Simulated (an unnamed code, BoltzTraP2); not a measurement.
**Carriers in SrGaGeH**

How do electrons and holes move in SrGaGeH? Find the band edges, their curvature and the transport coefficients against doping.

Main program and level: unnamed code; DFT LDA, scalar-relativistic, plane waves, PAW.

Most raw output is cut from this account.

## (1) Starting point

Symmetry: P3m1, No. 156, trigonal system. The conventional cell has a = 4.250 Å, b = 4.250 Å, c = 5.021 Å, α = 90.00°, β = 90.00°, γ = 120.00°. Nearest to Sr lie 3 H at 2.50 Å. Nearest to Ga lie 1 H at 1.76 Å and 3 Ge at 2.53 Å. Nearest to Ge lie 3 Ga at 2.53 Å. Nearest to H lie 1 Ga at 1.76 Å and 3 Sr at 2.50 Å. Farther neighbours are not listed.

## (2) A first look on a coarse mesh

A cheap first run: it tells metal from semiconductor and sets the mesh and the occupations of what follows.

input.yaml reads:

```yaml
crystal:
  lattice:
    - [4.2502, 0.0, 0.0]
    - [-2.1251, 3.680781, 0.0]
    - [0.0, 0.0, 5.0207]
  atoms:
    - { symbol: Sr, position: [0.333333, 0.666667, 0.0] }
    - { symbol: Ga, position: [0.0, 0.0, 0.5567] }
    - { symbol: Ge, position: [0.666667, 0.333333, 0.4352] }
    - { symbol: H, position: [0.0, 0.0, 0.9067] }
kpoints:
  mp_grid: { grid: [6, 6, 4] }
hamiltonian:
  xc: lda
scf:
  occupations: { method: gaussian, width: 0.1 }
output:
  forces: true
  stress: true
  eigenvalues: true
```

Launch:

```console
> dft run input.yaml --threads 2 --pin off --max-ram 5120MiB --backend cpu --events-out ev --progress --plain --runs-dir out
```

Wall time 2.1 s (2 threads of Arm Neoverse V2, shared host); peak memory 0.37 GiB; 3.9 s of CPU time.

A gap read on the k-mesh alone can miss the band edges.

This step gave:

* free energy: -11384.7763 eV
* energy at zero smearing: -11384.7761 eV
* pressure: -4.415 GPa
* energy per atom: -2846.1940 eV
* volume per atom: 19.64 Å³
* VBM k: 0, 0, -0.5
* CBM k: 0, 0, -0.5
* gap on the ground-state mesh: 0.1685 eV
* direct gap on the ground-state mesh: 0.1685 eV

The cell starts stretched (-4.4 GPa), and the mesh shows a gap of 0.17 eV.

## (3) Relaxing the structure, k-mesh 9×9×8, smearing width 0.01 eV

Band edges move by tens of meV for each per cent of volume, so cell and ions are relaxed before anything is read from the bands.

input.yaml, the sections that differ from step 2:

```yaml
kpoints:
  mp_grid: { grid: [9, 9, 8] }
scf:
  occupations: { method: gaussian, width: 0.01 }
output:
  forces: true
  stress: true
  eigenvalues: true
  write_density: true
  write_potential: true
  elf: true
  volumetric_format: npy
relax:
  adjacent_minimum: "off"
  f_tol: 0.005
  max_steps: 80
  cell: { stress_tol: 0.05 }
# crystal, hamiltonian: as in step 2
```

Run time: 66 s. Hardware: 2 threads; peak memory 0.48 GiB; 2.2 min of CPU time.

Step by step:

```csv
step,energy less that of the first step (eV),largest force component (eV/Å),pressure (GPa),volume (Å³)
1,0.0000,0.0470,-4.39,78.54
2,-0.0810,0.4075,0.86,70.57
3,-0.0951,0.2660,-0.05,71.49
4,-0.1021,0.0843,-0.29,71.74
5,-0.1032,0.0132,0.00,71.27
6,-0.1035,0.0105,0.00,71.38
7,-0.1036,0.0024,0.00,71.43
8*,-0.1020,0.0020,-0.01,71.43
```

Relaxation steps marked * repeat the geometry before them on a plane-wave basis chosen anew for their cell, so energy and pressure can jump there.

The run keeps the 6 symmetry operations that it works with, so distortions that break them were not tested.

```csv
"conventional cell, symmetrised",before,after,change
a (Å),4.250,4.153,-2.3 %
b (Å),4.250,4.153,-2.3 %
c (Å),5.021,4.782,-4.7 %
volume (Å³/atom),19.64,17.86,-9.1 %
```

The atoms that moved most (Å, as changes of fractional coordinates times the final cell):

```csv
atom,dx,dy,dz,length
H4,0.000,0.000,0.040,0.040
Sr1,0.000,0.000,-0.019,0.019
Ga2,0.000,0.000,-0.015,0.015
Ge3,0.000,0.000,-0.006,0.006
```

Final coordinates:

```xyz
4
Lattice="4.1528 0.0000 0.0000 -2.0764 3.5965 0.0000 0.0000 0.0000 4.7823" Properties=species:S:1:pos:R:3 pbc="T T T"
Sr    0.0000    2.3976   -0.0186
Ga    0.0000    0.0000    2.6469
Ge    2.0764    1.1988    2.0752
H     0.0000    0.0000    4.3761
```

This step gave:

```yaml
free_energy: -11384.8953 eV
pressure: -0.005812 GPa
energy_per_atom: -2846.2238 eV
volume_per_atom: 17.86 Å³
cbm_k: 0, 0.4444, -0.125
gap_on_the_ground_state_mesh: 0.3479 eV
direct_gap_on_the_ground_state_mesh: 0.4612 eV
```

Valence density in the ac plane at fractional y = 0.000, with atoms of Ga and H within 0.2 Å of it. It is the smooth field of the valence electrons, not physical close to the nuclei.

Ten steps, logarithmic in the rise over the least value, from '0' (0 e/Å³) to '9' (39 e/Å³), each cell a mean:
```
32000000000012
32100000000012
21000000000011
11000000000011
32100000000012
75210000000135
97310000001158
97310000001148
53110000000124
21100000000011
00000000000000
00000000000000
00000000000000
00000000000000
00000000000000
11000000000001
```
Columns run along a (4.2 Å), rows up along c (4.8 Å). Atoms in or near the plane, at fractional coordinates: Ga at (0.00, 0.55), H at (0.00, 0.92).

Electrostatic potential energy in the ac plane at fractional y = 0.000, with atoms of Ga and H within 0.2 Å of it. With pseudopotentials it is smooth inside the atoms' cores, unlike the true potential.

Values in eV, 16 rows by 14 columns, each cell a mean:
```
-15  -5   9  10   8   7   5   4   5   7   9  10   6 -10
-15  -6   9  10   9   8   6   6   7   8  10  10   5 -10
 -2   5   9  10  10   9   8   8   9   9  10  10   8   3
  0   3   7   9  10  10  10  10  10  10  10   9   6   2
-13 -11  -2   6  10  11  11  11  11  11   9   4  -6 -11
-14 -14 -10   2   9  11  11  11  11  10   7  -1 -13 -14
-13 -14 -13  -2   8  10  10  10  10  10   5  -6 -14 -14
-13 -14 -12  -1   8   9   9   9   9   9   6  -5 -14 -14
-14 -14  -7   4   9   9   8   8   8   9   8   1 -11 -14
 -9  -6   2   8  10   9   8   8   9   9   9   7  -1  -7
  6   7   9  10  11  10   9   9   9  10  11  10   8   6
 10  10  11  11  11  10   9   9  10  10  11  11  11  10
 12  12  12  11  11  10   9   9   9  10  11  11  12  12
 12  12  12  11  10   9   8   7   8   9  10  11  12  12
 10  11  11  10   9   7   5   5   6   8  10  11  11  11
  2   7  10  10   8   6   4   4   5   7   9  10   9   6
```
Columns run along a (4.2 Å; values clipped at the 3rd and 97th percentile), rows up along c (4.8 Å). Atoms in or near the plane, at fractional coordinates: Ga at (0.00, 0.55), H at (0.00, 0.92).

ELF in the ac plane at fractional y = 0.000, with atoms of Ga and H within 0.2 Å of it. It is the smooth field of the valence electrons, not physical close to the nuclei.

Values in units of 1e-1, 16 rows by 14 columns, each cell a mean:
```
 9.9  9.9  8.5  3.5  0.7  0.9  2.1  2.5  1.6  0.8  1.2  4.9  9.6 10.0
 9.9  9.9  8.5  4.1  0.8  0.7  1.2  1.4  1.0  0.6  1.5  5.5  9.5  9.9
 9.0  8.6  6.7  3.7  1.1  0.6  0.6  0.7  0.6  0.7  1.8  4.5  7.8  8.7
 4.9  4.7  4.1  3.2  1.9  1.3  1.0  1.0  1.1  1.4  2.4  3.4  4.4  4.7
 1.9  2.3  2.7  3.0  3.4  3.2  2.9  2.8  3.0  3.3  3.3  2.9  2.6  2.2
 0.5  1.1  2.5  3.0  4.3  4.6  4.3  4.2  4.5  4.6  3.8  2.9  2.0  0.9
 2.1  0.5  2.0  3.2  4.8  5.4  5.0  4.8  5.2  5.4  4.1  3.0  1.2  0.5
 0.9  0.5  2.2  3.3  5.2  5.6  4.9  4.7  5.2  5.7  4.4  3.1  1.4  0.5
 1.3  1.7  2.8  3.8  5.4  5.4  4.7  4.5  5.0  5.6  4.9  3.5  2.4  1.5
 2.6  2.7  3.1  4.2  5.3  5.3  4.8  4.7  5.0  5.3  5.0  3.8  2.9  2.6
 2.6  2.7  3.3  3.9  4.5  4.7  4.8  4.8  4.8  4.7  4.3  3.8  3.0  2.7
 2.1  2.2  2.4  2.7  3.2  3.5  3.7  3.7  3.6  3.4  3.0  2.6  2.3  2.2
 1.3  1.3  1.2  1.3  1.4  1.5  1.5  1.5  1.5  1.4  1.3  1.3  1.2  1.3
 2.6  2.1  1.2  0.8  0.7  0.8  1.0  1.1  1.0  0.8  0.7  0.9  1.6  2.3
 8.0  7.0  3.5  1.1  0.6  0.9  1.6  1.9  1.3  0.8  0.6  1.5  5.1  7.4
 9.8  9.5  6.5  2.1  0.7  1.1  2.4  2.8  1.9  0.9  0.8  3.0  8.3  9.7
```
Columns run along a (4.2 Å), rows up along c (4.8 Å). Atoms in or near the plane, at fractional coordinates: Ga at (0.00, 0.55), H at (0.00, 0.92).

## (4) Relaxing the structure, k-mesh 12×12×8, smearing width 0.02 eV

This relaxation starts from the cell in which the run before ended, with a plane-wave basis chosen for that cell.

input.yaml, the sections that differ from step 3:

```yaml
crystal:
  lattice:
    - [4.1528468857, 0.0, 0.0]
    - [-2.0764234429, 3.5964709011, 0.0]
    - [0.0, 0.0, 4.7822794829]
  atoms:
    - { symbol: Sr, position: [0.3333333333, 0.6666666667, -0.0038855272] }
    - { symbol: Ga, position: [0.0, 0.0, 0.5534825398] }
    - { symbol: Ge, position: [0.6666666667, 0.3333333333, 0.4339272938] }
    - { symbol: H, position: [0.0, 0.0, 0.9150756936] }
kpoints:
  mp_grid: { grid: [12, 12, 8] }
scf:
  occupations: { method: gaussian, width: 0.02 }
# hamiltonian, output, relax: as in step 3
```

Elapsed: 24 s, on 2 threads; peak memory 0.53 GiB; 47 s of CPU time.

Little changed from the start: no atom moved by 0.005 Å and no cell edge by 0.1 %.

Numbers from this step:

```yaml
free_energy: -11384.8967 eV
pressure: 0.002159 GPa
energy_per_atom: -2846.2242 eV
cbm_k: 0, -0.5, 0
gap_on_the_ground_state_mesh: 0.3395 eV
direct_gap_on_the_ground_state_mesh: 0.4608 eV
```

Between step 3 and this run (k-mesh 12×12×8 and smearing width 0.02 eV) the value for the gap on the ground-state mesh moves from 0.348 eV to 0.340 eV.

## (5) Tighter thresholds

The runs that follow take small differences, which need a base closer to rest than an ordinary relaxation gives.

input.yaml, the sections that differ from step 4:

```yaml
scf:
  occupations: { method: fixed }
output:
  forces: true
  stress: true
  eigenvalues: true
relax:
  adjacent_minimum: "off"
  f_tol: 0.001
  max_steps: 60
  cell: { stress_tol: 0.01 }
# crystal, kpoints, hamiltonian: as in step 4
```

Wall time 50 s (2 threads); peak memory 0.53 GiB; 100 s of CPU time.

Little changed from the start: no atom moved by 0.005 Å and no cell edge by 0.1 %.

This step gave:

```yaml
pressure: 0.001586 GPa
gap_on_the_ground_state_mesh: 0.3426 eV
direct_gap_on_the_ground_state_mesh: 0.4652 eV
```

## (6) Bands over the whole zone

Transport needs the bands over the whole zone. They are solved at fixed density on 18×18×12 points, with empty bands.

input.yaml reads:

```yaml
crystal:
  lattice:
    - [4.1522960496, 0.0, 0.0]
    - [-2.0761480248, 3.595993863, 0.0]
    - [0.0, 0.0, 4.7843007322]
  atoms:
    - { symbol: Sr, position: [0.3333333333, 0.6666666667, -0.0039450062] }
    - { symbol: Ga, position: [0.0, 0.0, 0.5534867155] }
    - { symbol: Ge, position: [0.6666666667, 0.3333333333, 0.4339873791] }
    - { symbol: H, position: [0.0, 0.0, 0.9150709115] }
kpoints:
  mp_grid: { grid: [12, 12, 8] }
  band_path:
    path:
      - [[0.0, 0.0, 0.0], [0.5, 0.0, 0.0], [0.33333333, 0.33333333, 0.0], [0.0, 0.0, 0.0], [0.0, 0.0, 0.5], [0.5, 0.0, 0.5], [0.33333333, 0.33333333, 0.5], [0.0, 0.0, 0.5]]
      - [[0.5, 0.0, 0.5], [0.5, 0.0, 0.0]]
      - [[0.33333333, 0.33333333, 0.5], [0.33333333, 0.33333333, 0.0]]
    npoints: 8
hamiltonian:
  xc: lda
scf:
  occupations: { method: gaussian, width: 0.01 }
  n_extra_bands: 10
output:
  eigenvalues: true
  boltztrap: { nscf_kmesh: [18, 18, 12] }
checkpoint:
  read: start.run
  write: ck
  compress: false
  write_wavefunctions: false
  write_every: 100000
```

The job ended after 40 s (2 threads; peak memory 0.61 GiB; 79 s of CPU time).

The electronic bands at the labelled points (eV, zero at the Fermi level of the run; v1 is the highest filled band, c1 the lowest empty one):

```
    point     v3     v2     v1    c1    c2    c3    c4
        Γ  -2.09  -1.05  -1.05  0.45  3.17  3.17  4.00
  halfway  -3.07  -1.69  -1.60  0.85  2.54  2.90  3.21
        M  -3.70  -2.05  -1.14  0.17  1.53  2.71  2.99
  halfway  -3.87  -3.00  -1.15  0.64  2.03  2.87  4.23
        K  -4.38  -3.20  -1.19  0.47  2.46  3.69  5.22
  halfway  -3.08  -2.45  -1.57  1.88  2.01  2.42  3.36
        Γ  -2.09  -1.05  -1.05  0.45  3.17  3.17  4.00
  halfway  -1.25  -0.79  -0.79  0.71  2.06  2.06  3.29
        A  -0.43  -0.43  -0.17  0.29  1.42  1.42  2.54
  halfway  -3.97  -1.77  -1.49  1.18  2.83  2.97  4.22
        L  -4.79  -2.48  -2.10  1.16  3.13  4.30  5.11
  halfway  -4.69  -3.11  -1.91  2.38  2.74  4.39  4.54
        H  -4.59  -3.53  -1.73  2.20  3.81  4.20  4.78
  halfway  -4.28  -2.39  -1.53  1.88  3.01  3.36  3.57
        A  -0.43  -0.43  -0.17  0.29  1.42  1.42  2.54
jump to L  -4.79  -2.48  -2.10  1.16  3.13  4.30  5.11
  halfway  -4.21  -2.28  -1.67  0.42  2.38  3.75  4.09
        M  -3.70  -2.05  -1.14  0.17  1.53  2.71  2.99
jump to H  -4.59  -3.53  -1.73  2.20  3.81  4.20  4.78
  halfway  -4.01  -3.99  -1.50  2.15  3.39  3.42  4.15
        K  -4.38  -3.20  -1.19  0.47  2.46  3.69  5.22
```

The path shows an indirect gap of 0.34 eV (valence top at A, conduction bottom at M). The least direct gap is 0.46 eV.

## (7) Curvature at the band edges

The curvature is taken from levels at small steps around each extremum, in 13 directions and at two step lengths.

input.yaml, the sections that differ from step 6:

```yaml
kpoints:
  mp_grid: { grid: [12, 12, 8] }
output:
  eigenvalues: true
  eigenstates:
    kpoints:
      - [0.0, -0.5, 0.0]
      - [0.005286868, -0.502643434, 0.0]
      - [0.0, -0.495421438, 0.0]
      - [0.0, -0.5, 0.006091561]
      - [0.00373838, -0.498631658, 0.0]
      - [0.00373838, -0.505106722, 0.0]
      - [0.00373838, -0.50186919, 0.004307384]
      - [0.00373838, -0.50186919, -0.004307384]
      [... 204 more points cut here ...]
# crystal, hamiltonian, scf, checkpoint: as in step 6
```

Run time: 25 s. Hardware: 2 threads; peak memory 0.53 GiB.

Numbers from this step:

| Item | Value |
| --- | --- |
| gap | 0.3426 eV |
| least direct gap at the extrema | 0.4652 eV |

Principal masses from central differences at 0.008 and 0.03 1/Å; none where several bands meet, where no mass tensor could be fitted or where the gap at the point is too small for a parabola. Band extrema:

| band | point | k1 | k2 | k3 | valleys in the zone | degeneracy | E - E_VBM (eV) | direct gap there (eV) | m1 (m_e) | m2 (m_e) | m3 (m_e) | DOS mass of one valley (m_e) | conductivity mass (m_e) | non-parabolicity (1/eV) |
| --- | --- | --- | --- | --- | --- | --- | --- | --- | --- | --- | --- | --- | --- | --- |
| conduction | M | 0 | -0.5 | 0 | 3 | 1 | 0.3426 | 1.31 | 0.123 | 0.33 | 9.09 | 0.716 | 0.266 | - |
| conduction | A | 0 | 0 | -0.5 | 1 | 1 | 0.4652 | 0.4652 | 0.0347 | 0.0347 | 0.137 | 0.0549 | 0.0462 | 1.8 |
| conduction | Γ | 0 | 0 | 0 | 1 | 1 | 0.6158 | 1.493 | 0.0926 | 0.0927 | 1 | 0.205 | 0.133 | 0.75 |
| valence | A | 0 | 0 | -0.5 | 1 | 1 | 0 | 0.4652 | 0.124 | 0.246 | 0.249 | 0.197 | 0.186 | - |

Cartesian directions of the cell. Directional masses, by row:

```
      band  point  branch from the edge  offset from the edge (eV)  m along 100 (m_e)  m along 010 (m_e)  m along 001 (m_e)  m along 110 (m_e)  m along 101 (m_e)  m along 011 (m_e)  m along 111 (m_e)
conduction      M                     1                          0              0.123               0.58              0.717              0.203              0.209               8.19              0.357
conduction      A                     1                          0             0.0347             0.0347              0.138             0.0347             0.0554             0.0554             0.0462
conduction      Γ                     1                          0             0.0927             0.0927               1.01             0.0927               0.17              0.169              0.133
   valence      A                     1                          0              0.247              0.249              0.124              0.247              0.165              0.167              0.185
```

The band alignment (eV, zero at the valence-band maximum):

|  | energy (eV) |
| --- | --- |
| conduction M | 0.34 |
| conduction A | 0.47 |
| conduction Γ | 0.62 |
| valence A | 0.00 |

The refined gap is 0.343 eV, within a few meV of the value on the ground-state mesh.

(Part 1 of 2 ends here.)

[Launcher and loader lines and one remark on files are left out of these logs.]

[Logs are printed without paths, hosts, clocks, repeated set-up lines and the standing remarks that a program may print on its own settings, such as how far it seeks lower states.]

[Hosts, paths, dates, database ids (printed as entryN), source tags and the programs' standing remarks are cut or masked in the printed files.]
